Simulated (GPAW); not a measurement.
# Near-edge structure at the O K edge of IrO2 (P4_2/mnm), part 3 of 4

Aim: the dependence of the O K near-edge features of IrO2 (P4_2/mnm) on volume.

GPAW 26.7.0; X-ray absorption from dipole matrix elements to empty bands, plane-wave PAW PBE.

So far. Step 4 (Spectrum with XCH, O atom 3): The total-energy difference is 538.74 eV. One term is added: -8.91 eV, since the hole is spin-paired here and a spin-polarised one costs that much less in the free atom (computed apart). The photon energy is then 529.83 eV. The functional leaves an error of a few eV in such absolute values. Step 6 (Spectrum with XCH, O atom 3): The scaled spectrum changes by 17 % r.m.s. A shift of +0.4 eV leaves 7 %.

## 7. Supercell without a hole, the energy reference

Level of this step: plane-wave PAW DFT, PBE, self-consistent field (GPAW).

The cell changes for the next run, so it gets a reference energy of its own.

The cell differs from the one that the last finished run ended in (a 5.390 → 5.446 Å, b 5.390 → 5.446 Å, c 5.390 → 5.446 Å).

scf.py

```python
import numpy as np
from ase import Atoms
from ase.parallel import parprint, paropen
from gpaw import GPAW, PW, FermiDirac, Mixer, MixerDif, setup_paths
from gpaw.test import gen
setup_paths.insert(0, '.')
gen('O', name='nch1s', xcname='PBE', corehole=(1, 0, 0), write_xml=True)
from gpaw.mpi import world
world.barrier()

atoms = Atoms('Ir4O8',
    cell=[[4.45959083, 0, 3.12669277],
     [0, 4.45959083, 3.12669277],
     [-4.45959083, 0, 3.12669277]],
    scaled_positions=[[0.25, 0.5, 0.75],
     [0.75, 0.5, 0.25],
     [0, 0, 0],
     [0.5, 0, 0.5],
     [0.5577, 0.1923, 0.75],
     [0.0577, 0.1923, 0.25],
     [0, 0.6923, 0.3077],
     [0.5, 0.6923, 0.8077],
     [0.9423, 0.8077, 0.75],
     [0.4423, 0.8077, 0.25],
     [0, 0.3077, 0.6923],
     [0.5, 0.3077, 0.1923]],
    pbc=True)
atoms.calc = calc = GPAW(legacy_gpaw=True, mode=PW(500, force_complex_dtype=True), xc='PBE', setups={4: 'nch1s'},
    kpts={'size': (5, 5, 5), 'gamma': True}, occupations=FermiDirac(0.1),
    charge=0, mixer=Mixer(0.1, 5, 50), maxiter=150,
    convergence={'density': 0.0001, 'eigenstates': 1e-6}, txt='scf.txt')
energy = atoms.get_potential_energy() + calc.get_reference_energy()
ef = calc.get_fermi_level()
out = dict(energy=energy, fermi=ef, forces=atoms.get_forces().tolist())
parprint(f'all-electron energy {energy:.4f} eV, Fermi level {ef:.4f} eV')
ev = np.array([[calc.get_eigenvalues(k, s) for k in range(len(calc.get_ibz_k_points()))] for s in range(calc.get_number_of_spins())])
out['homo'], out['lumo'], out['counts'] = ev[ev < ef].max(), ev[ev > ef].min(), sorted(set((ev < ef).sum((0, 2)).tolist()))
out['filled'] = (ev[:, 0] < ef).sum(1).tolist()
import json
with paropen('out.json', 'w') as f:
    json.dump(out, f)
```

The run is started by

```sh
> OMP_NUM_THREADS=1 mpirun -n 4 gpaw python scf.py
```

Numbers of over 12 decimals in the logs are rounded to 6 here.

The program printed:

```text
Input parameters:
  convergence: {density: 0.0001,
                eigenstates: 1e-06}
  kpts: {gamma: True,
         size: (5, 5, 5)}
  maxiter: 150
  mixer: {backend: pulay,
          beta: 0.1,
          method: separate,
          nmaxold: 5,
          weight: 50}
  mode: {ecut: 500.0,
         force_complex_dtype: True,
         name: pw}
  occupations: {fixmagmom: False,
                name: fermi-dirac,
[...]
2s(2) :    -0.880545     1.081993
*s    :     0.119455
2p(4) :    -0.331818     0.878848
*p    :     0.668182
*d    :     0.000000
--------------------------------

Diagonalizing with gridspacing h=0.050

state   all-electron     PAW
-------------------------------
2s:      -0.880545    -0.881653
2p:      -0.331818    -0.335594
*d:                    0.049820
*f:                    0.077145
-------------------------------
all-electron energy -1954351.4943 eV, Fermi level 9.4203 eV
[key lines of the parts left out:]
Converged after 13 iterations.
Dipole moment: (-0.000000, -0.000000, -0.000000) |e|*Ang
Free energy:    -85.374129
Fermi level: 9.42033
```

Wall time 69 s (4 MPI ranks of Arm Neoverse V1, shared host); peak memory 0.3 GiB.

Reference energy: -1954351.494 eV with the cores included.

## 8. Spectrum with XCH, O atom 3

Shorter bonds are expected to push antibonding states and scattering resonances up, and longer ones down; the cell is scaled to test that.

Changed against the first core-hole run: volume scale from 1 to 0.97.

xas.py

```python
import numpy as np
from ase import Atoms
from ase.parallel import parprint, paropen
from gpaw import GPAW, PW, FermiDirac, Mixer, MixerDif, setup_paths
from gpaw.test import gen
setup_paths.insert(0, '.')
gen('O', name='fch1s', xcname='PBE', corehole=(1, 0, 1), write_xml=True)
from gpaw.mpi import world
world.barrier()

atoms = Atoms('Ir4O8',
    cell=[[4.45959083, 0, 3.12669277],
     [0, 4.45959083, 3.12669277],
     [-4.45959083, 0, 3.12669277]],
    scaled_positions=[[0.25, 0.5, 0.75],
     [0.75, 0.5, 0.25],
     [0, 0, 0],
     [0.5, 0, 0.5],
     [0.5577, 0.1923, 0.75],
     [0.0577, 0.1923, 0.25],
     [0, 0.6923, 0.3077],
     [0.5, 0.6923, 0.8077],
     [0.9423, 0.8077, 0.75],
     [0.4423, 0.8077, 0.25],
     [0, 0.3077, 0.6923],
     [0.5, 0.3077, 0.1923]],
    pbc=True)
atoms.calc = calc = GPAW(legacy_gpaw=True, mode=PW(500, force_complex_dtype=True), xc='PBE', setups={4: 'fch1s'},
    kpts={'size': (5, 5, 5), 'gamma': True}, occupations=FermiDirac(0.1),
    charge=-1, mixer=Mixer(0.1, 5, 50), maxiter=150,
    convergence={'density': 0.0001, 'eigenstates': 1e-6}, txt='scf.txt')
energy = atoms.get_potential_energy() + calc.get_reference_energy()
ef = calc.get_fermi_level()
out = dict(energy=energy, fermi=ef, forces=atoms.get_forces().tolist())
parprint(f'all-electron energy {energy:.4f} eV, Fermi level {ef:.4f} eV')
ev = np.array([[calc.get_eigenvalues(k, s) for k in range(len(calc.get_ibz_k_points()))] for s in range(calc.get_number_of_spins())])
out['homo'], out['lumo'], out['counts'] = ev[ev < ef].max(), ev[ev > ef].min(), sorted(set((ev < ef).sum((0, 2)).tolist()))
out['filled'] = (ev[:, 0] < ef).sum(1).tolist()

from ase.units import Ha
from gpaw.xas import dipole_matrix_elements
nb = int(calc.get_number_of_electrons() / 2) + 97
top, nb = nb, nb + 8 + nb // 12
nscf = calc.fixed_density(kpts={'size': (7, 7, 7), 'gamma': True}, nbands=nb,
    convergence={'bands': top, 'eigenstates': 5e-3}, maxiter=60, txt='nscf.txt')
cell = atoms.cell.array
ops = [cell.T @ U.T @ np.linalg.inv(cell.T) for U in nscf.wfs.kd.symmetry.op_scc]
E = np.arange(-6, 34, 0.1)
fwhm = np.interp(E, [4, 25], [0.9, 3.5])
Y, X, zero, highest = 0, 0, 1e9, 1e9
for spin in range(nscf.get_number_of_spins()):
    wfs = nscf.wfs
    mine = wfs.bd.get_slice()  # this rank's bands
    A = dipole_matrix_elements(wfs.setups[4])
    eps = np.zeros((wfs.kd.nibzkpts, nb))
    d = np.zeros((3, A.shape[1], wfs.kd.nibzkpts, nb), complex)
    for kpt in wfs.kpt_u:
        if kpt.s == spin and 4 in kpt.P_ani:
            eps[kpt.k, mine] = kpt.eps_n * Ha
            d[:, :, kpt.k, mine] = (kpt.weight * wfs.nspins / 2) ** 0.5 * np.inner(A, kpt.P_ani[4])
    world.sum(eps)
    world.sum(d)
    T = np.einsum('amkn,bmkn->abkn', d, d.conj()).real
    T = sum(np.einsum('ai,ijkn,bj->abkn', R, T, R) for R in ops) / len(ops)
    empty = eps > ef
    zero, highest = min(zero, eps[empty].min()), min(highest, eps[:, top - 1].min())
    lines = [(eps, T, empty)] if spin == 0 else lines + [(eps, T, empty)]
for eps, T, empty in lines:
    f = np.einsum('aakn->akn', T).reshape(3, -1)
    x = eps.ravel() - zero
    w = np.interp(x, E, fwhm) / 2.35482
    g = np.exp(-0.5 * ((E[:, None] - x) / w) ** 2) / (w * (2 * np.pi) ** 0.5)
    Y = Y + (f * empty.ravel()) @ g.T
    X = X + (f * ~empty.ravel()) @ g.T
out.update(E=E.round(2).tolist(), xas=Y.tolist(), xes=X.tolist(), zero=zero, valid=highest - zero, nk=len(eps), nb=nb)
for i in range(0, len(E), 10):
    parprint(f'{E[i]:7.2f}', *(f'{v:10.3e}' for v in Y[:, i]))
import json
with paropen('out.json', 'w') as f:
    json.dump(out, f)
```

The run is started by

```sh
> OMP_NUM_THREADS=1 mpirun -n 4 gpaw python xas.py
```

The program printed:

```text
Input parameters:
  charge: -1
  convergence: {density: 0.0001,
                eigenstates: 1e-06}
  kpts: {gamma: True,
         size: (5, 5, 5)}
  maxiter: 150
  mixer: {backend: pulay,
          beta: 0.1,
          method: separate,
          nmaxold: 5,
          weight: 50}
  mode: {ecut: 500.0,
         force_complex_dtype: True,
         name: pw}
  occupations: {fixmagmom: False,
[...]
*p    :    -0.062351
*d    :     0.000000
--------------------------------

Diagonalizing with gridspacing h=0.050

state   all-electron     PAW
-------------------------------
2s:      -1.608483    -1.609927
2p:      -1.062351    -1.068630
*d:                   -0.061610
*f:                   -0.013338
-------------------------------
all-electron energy -1953812.6238 eV, Fermi level 9.6419 eV
[...]
32.00  4.265e-05  4.265e-05  7.669e-05
  33.00  4.955e-05  4.955e-05  7.965e-05
[key lines of the parts left out:]
Converged after 16 iterations.
Dipole moment: (-0.153698, -0.159271, 0.005108) |e|*Ang
Free energy:   -101.294432
Fermi level: 9.64192
```

It took 6 min on 4 MPI ranks; peak memory 0.71 GiB.

| E (eV) | first run | this run |
| --- | --- | --- |
| -2.0 | 0.00 | 0.00 |
| -1.0 | 0.00 | 0.00 |
| 0.0 | 0.19 | 0.19 |
| 1.0 | 0.82 | 0.62 |
| 2.0 | 2.02 | 1.89 |
| 3.0 | 2.73 | 2.81 |
| 4.0 | 0.90 | 1.18 |
| 5.0 | 0.25 | 0.30 |
| 6.0 | 0.26 | 0.24 |
| 7.0 | 0.63 | 0.56 |
| 8.0 | 1.39 | 1.28 |
| 9.0 | 1.82 | 1.79 |
| 10.0 | 1.53 | 1.55 |
| 11.0 | 1.25 | 1.35 |
| 12.0 | 1.15 | 1.19 |
| 13.0 | 1.22 | 1.20 |
| 14.0 | 1.02 | 1.04 |
| 15.0 | 0.72 | 0.75 |
| 16.0 | 0.54 | 0.55 |
| 17.0 | 0.46 | 0.46 |
| 18.0 | 0.42 | 0.42 |
| 19.0 | 0.43 | 0.43 |
| 20.0 | 0.52 | 0.49 |
| 21.0 | 0.63 | 0.60 |
| 22.0 | 0.69 | 0.68 |
| 23.0 | 0.67 | 0.67 |
| 24.0 | 0.66 | 0.65 |
| 25.0 | 0.69 | 0.67 |
| 26.0 | 0.72 | 0.71 |
| 27.0 | 0.72 | 0.72 |
| 28.0 | 0.71 | 0.70 |
| 29.0 | 0.73 | 0.70 |
| 30.0 | 0.78 | 0.74 |
| 31.0 | 0.86 | 0.81 |
| 32.0 | 0.95 | 0.90 |

The scaled spectrum changes by 8 % r.m.s. The highest intensity below 16 eV goes from 2.8 eV (2.84) to 2.9 eV (2.82).

The photon energy of the zero moves by +0.13 eV.

## 9. Supercell without a hole, the energy reference

The cell changes for the next run, so it gets a reference energy of its own.

The cell differs from the one that the last finished run ended in (a 5.446 → 5.557 Å, b 5.446 → 5.557 Å, c 5.446 → 5.557 Å).

Changes to scf.py since step 7:

```diff
@@ -11,5 +11,5 @@
 atoms = Atoms('Ir4O8',
-    cell=[[4.45959083, 0, 3.12669277],
-     [0, 4.45959083, 3.12669277],
-     [-4.45959083, 0, 3.12669277]],
+    cell=[[4.54970785, 0, 3.1898753],
+     [0, 4.54970785, 3.1898753],
+     [-4.54970785, 0, 3.1898753]],
     scaled_positions=[[0.25, 0.5, 0.75],
```

The run is started by

```sh
> OMP_NUM_THREADS=1 mpirun -n 4 gpaw python scf.py
```

The program printed:

```text
Input parameters:
  convergence: {density: 0.0001,
                eigenstates: 1e-06}
  kpts: {gamma: True,
         size: (5, 5, 5)}
  maxiter: 150
  mixer: {backend: pulay,
          beta: 0.1,
          method: separate,
          nmaxold: 5,
          weight: 50}
  mode: {ecut: 500.0,
         force_complex_dtype: True,
         name: pw}
  occupations: {fixmagmom: False,
                name: fermi-dirac,
[...]
2s(2) :    -0.880545     1.081993
*s    :     0.119455
2p(4) :    -0.331818     0.878848
*p    :     0.668182
*d    :     0.000000
--------------------------------

Diagonalizing with gridspacing h=0.050

state   all-electron     PAW
-------------------------------
2s:      -0.880545    -0.881653
2p:      -0.331818    -0.335594
*d:                    0.049820
*f:                    0.077145
-------------------------------
all-electron energy -1954351.7293 eV, Fermi level 8.3732 eV
[key lines of the parts left out:]
Converged after 11 iterations.
Dipole moment: (-0.000000, -0.000000, -0.000000) |e|*Ang
Free energy:    -85.617199
Fermi level: 8.37319
```

Run time: 60 s. Hardware: 4 MPI ranks; peak memory 0.3 GiB.

Reference energy: -1954351.729 eV with the cores included.

## 10. Spectrum with XCH, O atom 3

Shorter bonds are expected to push antibonding states and scattering resonances up, and longer ones down; the cell is scaled to test that.

Changed against the first core-hole run: volume scale from 1 to 1.03.

Changes to xas.py since step 8:

```diff
@@ -11,5 +11,5 @@
 atoms = Atoms('Ir4O8',
-    cell=[[4.45959083, 0, 3.12669277],
-     [0, 4.45959083, 3.12669277],
-     [-4.45959083, 0, 3.12669277]],
+    cell=[[4.54970785, 0, 3.1898753],
+     [0, 4.54970785, 3.1898753],
+     [-4.54970785, 0, 3.1898753]],
     scaled_positions=[[0.25, 0.5, 0.75],
@@ -41,3 +41,3 @@
 from gpaw.xas import dipole_matrix_elements
-nb = int(calc.get_number_of_electrons() / 2) + 97
+nb = int(calc.get_number_of_electrons() / 2) + 102
 top, nb = nb, nb + 8 + nb // 12
```

The run is started by

```sh
> OMP_NUM_THREADS=1 mpirun -n 4 gpaw python xas.py
```

The program printed:

```text
Input parameters:
  charge: -1
  convergence: {density: 0.0001,
                eigenstates: 1e-06}
  kpts: {gamma: True,
         size: (5, 5, 5)}
  maxiter: 150
  mixer: {backend: pulay,
          beta: 0.1,
          method: separate,
          nmaxold: 5,
          weight: 50}
  mode: {ecut: 500.0,
         force_complex_dtype: True,
         name: pw}
  occupations: {fixmagmom: False,
[...]
*p    :    -0.062351
*d    :     0.000000
--------------------------------

Diagonalizing with gridspacing h=0.050

state   all-electron     PAW
-------------------------------
2s:      -1.608483    -1.609927
2p:      -1.062351    -1.068630
*d:                   -0.061610
*f:                   -0.013338
-------------------------------
all-electron energy -1953813.1172 eV, Fermi level 8.5806 eV
[...]
32.00  5.068e-05  5.068e-05  7.626e-05
  33.00  6.108e-05  6.108e-05  7.087e-05
[key lines of the parts left out:]
Converged after 16 iterations.
Dipole moment: (-0.153799, -0.159012, 0.005957) |e|*Ang
Free energy:   -101.795903
Fermi level: 8.58055
```

It took 6.2 min on 4 MPI ranks; peak memory 0.74 GiB.

| E (eV) | first run | this run |
| --- | --- | --- |
| -2.0 | 0.00 | 0.00 |
| -1.0 | 0.00 | 0.00 |
| 0.0 | 0.19 | 0.20 |
| 1.0 | 0.82 | 1.03 |
| 2.0 | 2.02 | 2.15 |
| 3.0 | 2.73 | 2.56 |
| 4.0 | 0.90 | 0.69 |
| 5.0 | 0.25 | 0.21 |
| 6.0 | 0.26 | 0.29 |
| 7.0 | 0.63 | 0.71 |
| 8.0 | 1.39 | 1.50 |
| 9.0 | 1.82 | 1.83 |
| 10.0 | 1.53 | 1.48 |
| 11.0 | 1.25 | 1.14 |
| 12.0 | 1.15 | 1.15 |
| 13.0 | 1.22 | 1.23 |
| 14.0 | 1.02 | 0.99 |
| 15.0 | 0.72 | 0.70 |
| 16.0 | 0.54 | 0.53 |
| 17.0 | 0.46 | 0.45 |
| 18.0 | 0.42 | 0.42 |
| 19.0 | 0.43 | 0.44 |
| 20.0 | 0.52 | 0.54 |
| 21.0 | 0.63 | 0.66 |
| 22.0 | 0.69 | 0.70 |
| 23.0 | 0.67 | 0.67 |
| 24.0 | 0.66 | 0.67 |
| 25.0 | 0.69 | 0.71 |
| 26.0 | 0.72 | 0.74 |
| 27.0 | 0.72 | 0.73 |
| 28.0 | 0.71 | 0.73 |
| 29.0 | 0.73 | 0.76 |
| 30.0 | 0.78 | 0.83 |
| 31.0 | 0.86 | 0.91 |
| 32.0 | 0.95 | 1.00 |

The scaled spectrum changes by 8 % r.m.s. The highest intensity below 16 eV goes from 2.8 eV (2.84) to 2.7 eV (2.85).

The photon energy of the zero moves by -0.13 eV.

## 11. Supercell without a hole, the energy reference

The cell changes for the next run, so it gets a reference energy of its own.

The cell differs from the one that the last finished run ended in (a 5.557 → 5.610 Å, b 5.557 → 5.610 Å, c 5.557 → 5.610 Å).

Changes to scf.py since step 9:

```diff
@@ -11,5 +11,5 @@
 atoms = Atoms('Ir4O8',
-    cell=[[4.54970785, 0, 3.1898753],
-     [0, 4.54970785, 3.1898753],
-     [-4.54970785, 0, 3.1898753]],
+    cell=[[4.59345773, 0, 3.22054906],
+     [0, 4.59345773, 3.22054906],
+     [-4.59345773, 0, 3.22054906]],
     scaled_positions=[[0.25, 0.5, 0.75],
```

The run is started by

```sh
> OMP_NUM_THREADS=1 mpirun -n 4 gpaw python scf.py
```

The program printed:

```text
Input parameters:
  convergence: {density: 0.0001,
                eigenstates: 1e-06}
  kpts: {gamma: True,
         size: (5, 5, 5)}
  maxiter: 150
  mixer: {backend: pulay,
          beta: 0.1,
          method: separate,
          nmaxold: 5,
          weight: 50}
  mode: {ecut: 500.0,
         force_complex_dtype: True,
         name: pw}
  occupations: {fixmagmom: False,
                name: fermi-dirac,
[...]
2s(2) :    -0.880545     1.081993
*s    :     0.119455
2p(4) :    -0.331818     0.878848
*p    :     0.668182
*d    :     0.000000
--------------------------------

Diagonalizing with gridspacing h=0.050

state   all-electron     PAW
-------------------------------
2s:      -0.880545    -0.881653
2p:      -0.331818    -0.335594
*d:                    0.049820
*f:                    0.077145
-------------------------------
all-electron energy -1954351.5518 eV, Fermi level 7.8922 eV
[key lines of the parts left out:]
Converged after 11 iterations.
Dipole moment: (-0.000000, 0.000000, -0.000000) |e|*Ang
Free energy:    -85.443896
Fermi level: 7.89223
```

It took 60 s on 4 MPI ranks; peak memory 0.3 GiB; 4 min of CPU time.

Reference energy: -1954351.552 eV with the cores included.

[end of part 3 of 4]

[Banner, clock and machine lines of the logs are left out without a mark of their own.]

[Logs are printed without paths, hosts, clocks, repeated set-up lines and the standing remarks that a program may print on its own settings, such as how far it seeks lower states.]

[Hosts, paths, dates, database ids (printed as entryN), source tags and the programs' standing remarks are cut or masked in the printed files.]

[Lists of maxima count a maximum above −3 eV only where it reaches 4 % of the highest in the window and stands out from its surroundings by 2 % of it (1.5 % where it reaches 55 %); shoulders and weaker maxima are passed over, and of the rest the first, up to two pre-edge ones and the few strongest are named.]
